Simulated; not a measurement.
# Where V_N (site 2) puts its levels in the gap of Be3N2 (P6_3/mmc), part 2 of 2

Wanted: the transition levels of a vacancy in Be3N2 (P6_3/mmc), from a cell of 120 host atoms with 1 N taken out.

Place-levels on PBEsol runs: charge-transition levels and formation energies with image-charge correction and potential alignment at the atomic sites.

So far. Step 3 (Placing the levels, PBEsol): Under PBEsol the gap is 3.25 eV, (+3/+2) 0.06, (+2/+1) 0.22, (+1/0) 2.84 eV.

## 5. place-levels, r2SCAN

Level of this step: place-levels on r2SCAN runs: charge-transition levels and formation energies with image-charge correction and potential alignment at the atomic sites.

r2SCAN on the same structure is run to see how far the result rests on the functional, though not on the errors that semilocal functionals share; the sampling changes too, to one point at (¼, ¼, ¼), so differences hold both changes.

Contents of qp1.r2scan/input.yaml:

```yaml
crystal:
  checkpoint: "../qp1.relax.run"
  host: checkpoint
total_charge: 1
basis:
  ecutwfc: 500
  xc_grid: 2
hamiltonian:
  xc: r2scan
kpoints:
  mp_grid: { grid: [1, 1, 1], shift: [0.25, 0.25, 0.25] }
scf:
  occupations: { method: fermi_dirac, width: 0.01 }
  max_iter: 100
output:
  forces: true
  eigenvalues: true
  charged_corrections:
    epsilon: [4.54, 4.54, 5.47]
    static_epsilon: [11.71, 11.71, 32.82]
    defect_position: [0.5, 0.666667, 0.75]
  eigenstates: { localisation: true }
  populations: true
  band_densities: [{ bands: [v1, v1] }, { bands: [c1, c1] }]
  write_density: true
  write_potential: true
  volumetric_format: npy
  elf: true
checkpoint:
  write: "../qp1.r2scan.run"
  compress: false
  write_wavefunctions: false
  write_every: 100000
```

The job ended after 45 s (4 threads of Arm Neoverse V2, shared host; peak memory 2 GiB; 2.9 min of CPU time).

Contents of levels.r2scan.yaml:

```yaml
host:
  run: host.r2scan.run
  levels_from: { run: edges.r2scan.run }
states: [q0_M1.r2scan.run, qp1.r2scan.run, qp2_M1.r2scan.run, qp3.r2scan.run]
geometry_from:
  q0_M1.r2scan.run: q0_M1.relax.run
  qp1.r2scan.run: qp1.relax.run
  qp2_M1.r2scan.run: qp2_M1.relax.run
  qp3.r2scan.run: qp3.relax.run
  host.r2scan.run: host.relax.run
chemical_potentials:
  "N":
    energy: -384.812052
    dataset: "<sha256 of the dataset>"
```

Command:

```bash
dft place-levels levels.r2scan.yaml -- --threads 4 --pin off --max-ram 7536MiB
```

Numbers of over 12 decimals in the logs are rounded to 6 here.

The program printed:

```text
(+3/+2) 0.234 eV above the valence edge, 3.792 eV under the conduction edge
(+2/+1) 0.605 eV above the valence edge, 3.421 eV under the conduction edge
(+1/0) 3.174 eV above the valence edge, 0.852 eV under the conduction edge
formation energy of charge +3: +2.292 eV with the Fermi level at the valence edge
formation energy of charge +2: +2.526 eV with the Fermi level at the valence edge
formation energy of charge +1: +3.131 eV with the Fermi level at the valence edge
formation energy of charge 0: +6.306 eV with the Fermi level at the valence edge
  edges by r2scan of host.levels_from (edges.r2scan.run), its mesh sampled to repeats of 29.13 Å (the valence edge +0.275 eV and the conduction edge -1.072 eV from those of the host's own run), gap 4.026 eV; the host is sampled to repeats of 13.82 Å
[... the lines on each state left out ...]
```

Wall time 0.36 s (4 threads).

Under r2SCAN the gap is 4.03 eV, (+3/+2) 0.23, (+2/+1) 0.60, (+1/0) 3.17 eV.

## 6. Another choice

The levels are placed again with one choice changed, to see how much they rest on it.

levels.try0.yaml is levels.point.yaml with these lines changed:

```diff
-epsilon: [4.54, 4.54, 5.47]
-static_epsilon: [11.71, 11.71, 32.82]
+epsilon: 500.0
+static_epsilon: 500.0
```

Command:

```bash
dft place-levels levels.try0.yaml -- --threads 4 --pin off --max-ram 7536MiB
```

The program printed:

```text
(+3/+2) 0.701 eV above the valence edge, 2.547 eV under the conduction edge; not on the lower envelope
[...]
(+1/0) 2.913 eV above the valence edge, 0.335 eV under the conduction edge
[...]
formation energy of charge +3: +1.727 eV with the Fermi level at the valence edge
formation energy of charge +2: +2.427 eV with the Fermi level at the valence edge
formation energy of charge +1: +2.871 eV with the Fermi level at the valence edge
formation energy of charge 0: +5.783 eV with the Fermi level at the valence edge
vertical +1 to 0: no energy, since no alignment is typed
vertical +2 to 0: no energy, since no alignment is typed
vertical +3 to 0: no energy, since no alignment is typed
[...]
[... the lines on each state left out ...]
```

Run time: 0.59 s. Hardware: 4 threads of Arm Neoverse V2, shared host.

The change: a very large dielectric constant, which removes the point-charge term and changes the alignment.

Levels in eV above the valence top; the changed ones are not the defect's:

```csv
,gap (eV),(+3/+2),(+2/+1),(+1/0)
changed,3.25,0.70,0.44,2.91
as set up,3.25,0.06,0.22,2.84
```

The largest shift is 0.64 eV.

## 7. What a wrong or other choice does

The levels are placed again with one choice changed, to see how much they rest on it.

levels.try1.yaml is levels.point.yaml with these lines changed:

```diff
-epsilon: [4.54, 4.54, 5.47]
-static_epsilon: [11.71, 11.71, 32.82]
+epsilon: 6.43
+static_epsilon: 21.96
```

Command:

```bash
dft place-levels levels.try1.yaml -- --threads 4 --pin off --max-ram 7536MiB
```

The program printed:

```text
[...]
(+1/0) 2.849 eV above the valence edge, 0.398 eV under the conduction edge
[...]
formation energy of charge +3: +2.299 eV with the Fermi level at the valence edge
formation energy of charge +2: +2.682 eV with the Fermi level at the valence edge
formation energy of charge +1: +2.934 eV with the Fermi level at the valence edge
formation energy of charge 0: +5.783 eV with the Fermi level at the valence edge
vertical +1 to 0: no energy, since no alignment is typed
vertical +2 to 0: no energy, since no alignment is typed
vertical +3 to 0: no energy, since no alignment is typed
[...]
[... the lines on each state left out ...]
```

It took 0.61 s on 4 threads of Arm Neoverse V2, shared host.

The change: single dielectric constants in place of the tensors, a third over their means.

Levels in eV above the valence top; the changed ones are not the defect's:

```csv
,gap (eV),(+3/+2),(+2/+1),(+1/0)
changed,3.25,0.38,0.25,2.85
as set up,3.25,0.06,0.22,2.84
```

The largest shift is 0.33 eV.

## 8. Cost and result

Levels between neighbouring charges, in eV above each run's own valence top:

```csv
,gap (eV),(+3/+2),(+2/+1),(+1/0),CPU time a state at this stage (restarts are quicker than cold starts)
"PBEsol, 2×2×2 shifted mesh",3.25,0.06,0.22,2.84,12 min
"r2SCAN on PBEsol structures, (¼, ¼, ¼)",4.03,0.23,0.60,3.17,5.4 min
```

## 9. Results

```yaml
gap_of_the_host: 3.25 eV (PBEsol)
level_plus_3_plus_2: 0.06 eV above the valence top
level_plus_2_plus_1: 0.22 eV above the valence top
level_plus_1_over_0: 2.84 eV above the valence top
lowest_of_the_charges_placed_just_above_the_valence_top_0p02_ev: +3
lowest_of_the_charges_placed_just_below_the_conduction_bottom_0p02_ev: 0
lowest_formation_energy_at_mid_gap_of_the_charges_run_elemental_references: 4.57 eV
```

Of the charges placed (0, +1, +2 and +3), the lowest changes at 0.06 eV (+3/+2), 0.22 eV (+2/+1) and 2.84 eV (+1/0) above the valence top, in a gap of 3.25 eV. (+3/+2) and (+2/+1) lie nearer to a band edge than the share of the finite-size correction in them (0.77 and 0.26 eV), and that correction holds for a localised charge alone. (+3/+2) lies 0.06 eV from a band edge, less than the doubt on such levels. Charges above +3 and below 0 were not placed, so these runs say nothing of levels that involve them. States placed: +3 at 0 μB; +2 at 1 μB; +1 at 0 μB; 0 at 1 μB. Other spin states or structures, where not listed, weren't placed. Going from one point at (¼, ¼, ¼) to a 2×2×2 shifted mesh moves the levels that carry no band-filling term by up to 0.01 eV and formation energies against the elements by up to 0.01 eV. The program doubts the alignment of potentials for at least one state, a sign that the cell is small. Limits: PBEsol makes the gap too small and tends to spread out bound carriers; where a gas molecule sets a chemical potential or the host's formation energy, its binding is uncorrected.

[Logs are printed without paths, hosts, clocks, repeated set-up lines and the standing remarks that a program may print on its own settings, such as how far it seeks lower states.]

[Hosts, paths, dates, database ids (printed as entryN), source tags and the programs' standing remarks are cut or masked in the printed files.]

[Where a table of states has a column of steps, it counts the stored structures, which are thinned; the runs took as many ionic steps or more.]

[A defect's name tells the site on which it was built; relaxed atoms can leave that site.]

[For some hosts the program warned that the k-mesh of the response run may be too coarse for force constants and the static dielectric constant; such warnings are not shown here.]
